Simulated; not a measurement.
# AlN (P6_3mc): a band-gap study from PBE to G0W0 at the band limit, part 3 of 3

Wanted: the gap of AlN (P6_3mc) by functionals, hybrids and G0W0, carried to the basis limit, with what remains uncertain.

Density functionals, hybrids, G0W0, plane waves, PAW. Known limits of the many-body steps: not at the basis limit; coarse k mesh.

So far. Step 11 (G0W0, 6×6×4 mesh, 268 empty bands, screening to 200 eV): Against the run with 6×6×4 mesh, 124 empty bands, screening to 120 eV, the gap moves by +0.11 eV. Step 12 (G0W0@PBE, 6×6×2 mesh, 124 empty bands, screening to 120 …): Against the run with 6×6×4 mesh, 124 empty bands, screening to 120 eV, the gap moves by +0.016 eV.

The database entry behind the starting cell differs from later determinations by our own check (inner coordinate u about 0.002 short), so it need not match the best structure at ambient conditions.

In doubt: masses and optical values from hybrid runs of this build are listed as unsure (step 13), which bears on the screening that GW takes from such a start.

## Step 13: G0W0@HSE06, 6×6×4 mesh, 124 empty bands, screening to 120 eV

One-shot GW remembers its start. Another functional's orbitals and levels show by how much.

This step: G0W0 on HSE06, plane waves, PAW.

The input, input.yaml:

```yaml
crystal:
  lattice:
    - [3.113, 0.0, 0.0]
    - [-1.5565, 2.695937082, 0.0]
    - [0.0, 0.0, 4.981]
  atoms:
    - { symbol: Al, position: [0.3333333333, 0.6666666667, 0.0] }
    - { symbol: Al, position: [0.6666666667, 0.3333333333, 0.5] }
    - { symbol: "N", position: [0.3333333333, 0.6666666667, 0.38] }
    - { symbol: "N", position: [0.6666666667, 0.3333333333, 0.88] }
kpoints:
  mp_grid: { grid: [6, 6, 4] }
hamiltonian:
  xc: hse06
scf:
  occupations: { method: fixed }
gw:
  n_empty_bands: 124
  ecut_chi: 120
  qp_bands: [v2, c2]
  qp_kpoints: band_edges
  screening: { model: contour_deformation }
```

Command:

```console
> dft run input.yaml --threads 2 --pin off --max-ram 92160MiB --backend cuda --events-out ev --progress --plain --runs-dir out --devices 1 --max-vram 13GiB  # rebuilt from the run's record
```

Numbers of over 12 decimals in the logs are rounded to 6 here.

What it wrote:

```text
GPUs: using 1 of 1 available (devices: 1).
[...]
GPU FFT provider: cuFFT
GPU libraries: cuBLAS 13.8.2, cuFFT 12.4.0, cuSOLVER 12.3.4
Crystal: 4 atoms, lattice volume = 41.803 Å³
Basis set: ecut = 420 eV, 809 PW (Γ)
Bands: 12, of which v1, the nominal top of the filled ones, is band 8 counted from 1 (7 counted from 0)
Symmetry: 12 space group operations
[...]
k-points: 21 of 144 (time reversal used)
[...]
1     9     12.7672    -9.6505    -3.8068   -14.1134  0.8351    13.4257    13.4233  root
     1    10     14.4818    -7.9623    -4.1704   -12.7691  0.8419    15.1207    15.1183  root
[...]
20     7      5.3495   -21.7424     3.0331   -18.4044  0.8071     5.0439     5.0446  root
    20     8      5.3495   -21.7424     3.0331   -18.4044  0.8071     5.0439     5.0446  root
    20     9     15.1067    -6.5116    -4.2821   -11.3257  0.8308    15.6408    15.6387  root
    20    10     15.1067    -6.5116    -4.2821   -11.3257  0.8308    15.6408    15.6387  root
[key lines of the parts left out:]
Free energy (F): -1849.421244 eV
Fermi energy:    6.201042 eV
```

Elapsed: 38 s, on 1 × NVIDIA H100 80GB HBM3 (shared by 6 runs) with 2 threads of AMD EPYC 7R13 (Zen 3), shared host; peak memory 1.4 GiB.

This step gave:

```
bands summed                                 : 132
RPA ε∞ on this mesh (eigenvalues)            : 3.575, 3.575, 3.685
plane waves in the screening matrix          : 135
G0W0 gap on the mesh                         : 6.445 eV
k of the valence top                         : 0, 0, 0
k of the conduction bottom                   : 0, 0, 0
starting gap on the mesh                     : 5.580 eV
least direct G0W0 gap on the computed points : 6.445 eV
```

Against the run with 6×6×4 mesh, 124 empty bands, screening to 120 eV on PBE, the gap moves by +0.64 eV, while the start moved by +1.37 eV.

## Step 14: G0W0@PBE, 6×6×4 mesh, 124 empty bands, screening to 120 eV, plasmon pole

A plasmon pole stands in for the full frequency dependence of the screening; this run shows what that costs in accuracy.

This step: G0W0 on PBE, plane waves, PAW.

Changes to input.yaml since step 13:

```diff
@@ -13,3 +13,3 @@
 hamiltonian:
-  xc: hse06
+  xc: pbe
 scf:
@@ -21,2 +21,2 @@
   qp_kpoints: band_edges
-  screening: { model: contour_deformation }
+  screening: { model: godby_needs }
```

What it wrote:

```text
GPUs: using 1 of 1 available (devices: 1).
[...]
GPU FFT provider: cuFFT
GPU libraries: cuBLAS 13.8.2, cuFFT 12.4.0, cuSOLVER 12.3.4
Crystal: 4 atoms, lattice volume = 41.803 Å³
Basis set: ecut = 420 eV, 809 PW (Γ)
Bands: 12, of which v1, the nominal top of the filled ones, is band 8 counted from 1 (7 counted from 0)
Symmetry: 12 space group operations
[...]
k-points: 21 of 144 (time reversal used)
[...]
1    10     13.9058    -8.2242    -4.3885   -13.5428  0.8250    14.8407    14.8358  root
[...]
20     7      6.3424   -21.7357     3.4264   -17.4711  0.7890     5.4997     5.5041  root
    20     8      6.3424   -21.7357     3.4264   -17.4711  0.7890     5.4997     5.5041  root
    20     9     14.5526    -6.8562    -4.4993   -12.2093  0.8162    15.4108    15.4064  root
    20    10     14.5526    -6.8562    -4.4993   -12.2093  0.8162    15.4108    15.4064  root
[key lines of the parts left out:]
SCF converged after 6 iterations
Free energy (F): -1848.496645 eV
Fermi energy:    7.120255 eV
```

Wall time 14 s (1 × NVIDIA H100 80GB HBM3 (shared by 6 runs) with 2 threads); peak memory 1.2 GiB; 14 s of CPU time.

This step gave:

```
bands summed                                 : 132
plasmon-pole fit frequency                   : 22.97 eV
RPA ε∞ on this mesh (eigenvalues)            : 4.225, 4.225, 4.374
plane waves in the screening matrix          : 135
G0W0 gap on the mesh                         : 5.759 eV
k of the valence top                         : 0, 0, 0
k of the conduction bottom                   : 0, 0, 0
starting gap on the mesh                     : 4.213 eV
least direct G0W0 gap on the computed points : 5.759 eV
```

Against the run with 6×6×4 mesh, 124 empty bands, screening to 120 eV, the gap moves by −0.05 eV.

## Step 15: G0W0@PBE, 6×6×4 mesh, 124 empty bands, screening to 120 eV, hard PAW files

Other atomic data (hard PAW) test the pseudisation: the cutoff goes from 420 to 900 eV and the valence electrons from 16 to 32, which opens shells that were frozen.

Changes to input.yaml since step 14:

```diff
@@ -14,2 +14,3 @@
   xc: pbe
+  pseudopotentials: { kind: paw, source: dft }
 scf:
@@ -21,2 +22,2 @@
   qp_kpoints: band_edges
-  screening: { model: godby_needs }
+  screening: { model: contour_deformation }
```

What it wrote:

```text
GPUs: using 1 of 1 available (devices: 1).
[...]
GPU FFT provider: cuFFT
GPU libraries: cuBLAS 13.8.2, cuFFT 12.4.0, cuSOLVER 12.3.4
Crystal: 4 atoms, lattice volume = 41.803 Å³
Basis set: ecut = 900 eV, 2587 PW (Γ)
Bands: 20, of which v1, the nominal top of the filled ones, is band 16 counted from 1 (15 counted from 0)
Symmetry: 12 space group operations
[...]
k-points: 21 of 144 (time reversal used)
[...]
1    18     15.5280    -8.1911    -4.4872   -13.5160  0.8211    16.3712    16.3657  root
[...]
20    15      7.9655   -21.7610     3.3577   -17.5013  0.7817     7.0555     7.0635  root
    20    16      7.9655   -21.7610     3.3577   -17.5013  0.7817     7.0555     7.0635  root
    20    17     16.1829    -6.8415    -4.5975   -12.2269  0.8073    16.9768    16.9708  root
    20    18     16.1829    -6.8415    -4.5975   -12.2269  0.8073    16.9768    16.9708  root
[key lines of the parts left out:]
SCF converged after 7 iterations
Free energy (F): -5635.650730 eV
Fermi energy:    8.746617 eV
```

Run time: 14 s. Hardware: 1 × NVIDIA H100 80GB HBM3 (shared by 6 runs) with 2 threads; peak memory 1.3 GiB; 17 s of CPU time.

Numbers from this step:

```
bands summed                                 : 140
RPA ε∞ on this mesh (eigenvalues)            : 4.261, 4.261, 4.409
plane waves in the screening matrix          : 135
G0W0 gap on the mesh                         : 5.761 eV
k of the valence top                         : 0, 0, 0
k of the conduction bottom                   : 0, 0, 0
starting gap on the mesh                     : 4.221 eV
least direct G0W0 gap on the computed points : 5.761 eV
```

Against the run with 6×6×4 mesh, 124 empty bands, screening to 120 eV, the gap moves by −0.05 eV.

## Step 16: G0W0@LDA, 6×6×4 mesh, 124 empty bands, screening to 120 eV

This step: G0W0 on LDA, plane waves, PAW.

Changes to input.yaml since step 15:

```diff
@@ -13,4 +13,3 @@
 hamiltonian:
-  xc: pbe
-  pseudopotentials: { kind: paw, source: dft }
+  xc: lda
 scf:
```

What it wrote:

```text
GPUs: using 1 of 1 available (devices: 1).
[...]
GPU FFT provider: cuFFT
GPU libraries: cuBLAS 13.8.2, cuFFT 12.4.0, cuSOLVER 12.3.4
Crystal: 4 atoms, lattice volume = 41.803 Å³
Basis set: ecut = 420 eV, 809 PW (Γ)
Bands: 12, of which v1, the nominal top of the filled ones, is band 8 counted from 1 (7 counted from 0)
Symmetry: 12 space group operations
[...]
k-points: 21 of 144 (time reversal used)
[...]
1    10     13.5108    -8.2976    -4.5032   -13.9526  0.8175    14.6734    14.6625  root
[...]
20     7      6.0375   -21.7000     3.3138   -17.6524  0.7783     5.2984     5.3037  root
    20     8      6.0375   -21.7000     3.3138   -17.6524  0.7783     5.2984     5.3037  root
    20     9     14.1285    -6.9286    -4.6537   -12.6695  0.8039    15.2278    15.2157  root
    20    10     14.1285    -6.9286    -4.6537   -12.6695  0.8039    15.2278    15.2157  root
[key lines of the parts left out:]
SCF converged after 6 iterations
Free energy (F): -1779.697328 eV
Fermi energy:    6.822865 eV
```

Elapsed: 5.5 s, on 1 × NVIDIA H100 80GB HBM3 (shared by 6 runs) with 2 threads; peak memory 1.1 GiB; 7.4 s of CPU time.

Numbers from this step:

```
bands summed                                 : 132
RPA ε∞ on this mesh (eigenvalues)            : 4.304, 4.304, 4.447
plane waves in the screening matrix          : 135
G0W0 gap on the mesh                         : 5.817 eV
k of the valence top                         : 0, 0, 0
k of the conduction bottom                   : 0, 0, 0
starting gap on the mesh                     : 4.239 eV
least direct G0W0 gap on the computed points : 5.817 eV
```

Against the run with 6×6×4 mesh, 124 empty bands, screening to 120 eV on HSE06, the gap moves by −0.63 eV, while the start moved by −1.34 eV.

## Step 17: The ladder

Times are wall times on 1 × NVIDIA H100 80GB HBM3 (shared by 6 runs) with 2 threads of AMD EPYC 7R13 (Zen 3), shared host, good to a factor of about two. G0W0 rows are gaps on the mesh, lowered by the amount that the mesh misses the start's edges, a rough step that assumes the same correction there.

| level | gap (eV) | least direct gap (eV) | time |
| --- | --- | --- | --- |
| PBE | 4.21 | 4.21 | 2.7 s |
| LDA | 4.24 | 4.24 | 2.2 s |
| r2SCAN | 4.86 | 4.86 | 3.5 s |
| HSE06 | 5.58 | 5.58 | 7.7 s |
| PBE0 | 6.31 | 6.31 | 11 s |
| DDH-PBE0 | 6.06 | 6.06 | 15 s |
| G0W0@PBE (44 empty bands) | 5.48 | - | 12 s |
| G0W0@PBE (124 empty bands) | 5.81 | - | 13 s |
| G0W0@PBE (268 empty bands) | 5.91 | - | 12 s |
| G0W0@PBE (124 empty bands, 6×6×2) | 5.82 | - | 8.1 s |
| G0W0@HSE06 (124 empty bands) | 6.44 | - | 38 s |
| G0W0@PBE (124 empty bands, plasmon pole) | 5.76 | - | 14 s |
| G0W0@PBE (124 empty bands, hard PAW) | 5.76 | - | 14 s |
| G0W0@LDA (124 empty bands) | 5.82 | - | 5.5 s |

## Step 18: Adding up the best estimate

| term | eV | running total (eV) |
| --- | --- | --- |
| G0W0 on the mesh, top rung | 5.914 | 5.914 |
| to the limit, by a line in one over the bands through the two top rungs | +0.098 | 6.012 |

Changes that are not added in, each against a run with equal bands and cutoff:

| change | eV |
| --- | --- |
| the coarser 6×6×2 mesh (change of the correction alone) | +0.02 |
| start HSE06 | +0.64 |
| plasmon pole in place of full frequency | −0.05 |
| hard PAW files | −0.05 |
| start LDA | +0.01 |

## Step 19: What came out

| Property | Result |
| --- | --- |
| PBE gap | 4.21 eV, direct |
| HSE06 | 5.58 eV |
| PBE0 | 6.31 eV |
| DDH-PBE0 | 6.06 eV |
| G0W0, top rung on the mesh | 5.91 eV |
| best estimate, G0W0@PBE | 6.01 eV |
| GW settings of the top rung | 6×6×4 mesh, 268 empty bands, screening to 200 eV |
| known limits | one-shot GW, static lattice |

**Reading.** The best estimate for G0W0@PBE is 6.01 eV, direct on the mesh, against 4.21 eV at the start. The pair of rungs below gives a limit +0.01 eV away. Of the changes left open the largest, +0.64 eV, comes from starting at HSE06. Among the functionals DDH-PBE0 comes nearest: +0.05 eV from the estimate. That ranking leans on the start chosen for G0W0. The RPA ε∞ on the GW mesh averages 4.3 against 4.5 from perturbation theory, which takes a denser mesh of its own and holds the xc response as well. All runs took 3 min, 65 % of it in G0W0.

[Paths, hosts, dates, memory and timing lines, banners, echoed tables and standing remarks are left out of the program output.]

[Logs are printed without paths, hosts, clocks, repeated set-up lines and the standing remarks that a program may print on its own settings, such as how far it seeks lower states.]

[Runs of the session that timed out or met a known fault of the program may be left out.]

[Cells called generated may have been cut or substituted from an entry of the Crystallography Open Database or the Materials Project.]

[Hosts, paths, dates, database ids (printed as entryN), source tags and the programs' standing remarks are cut or masked in the printed files.]
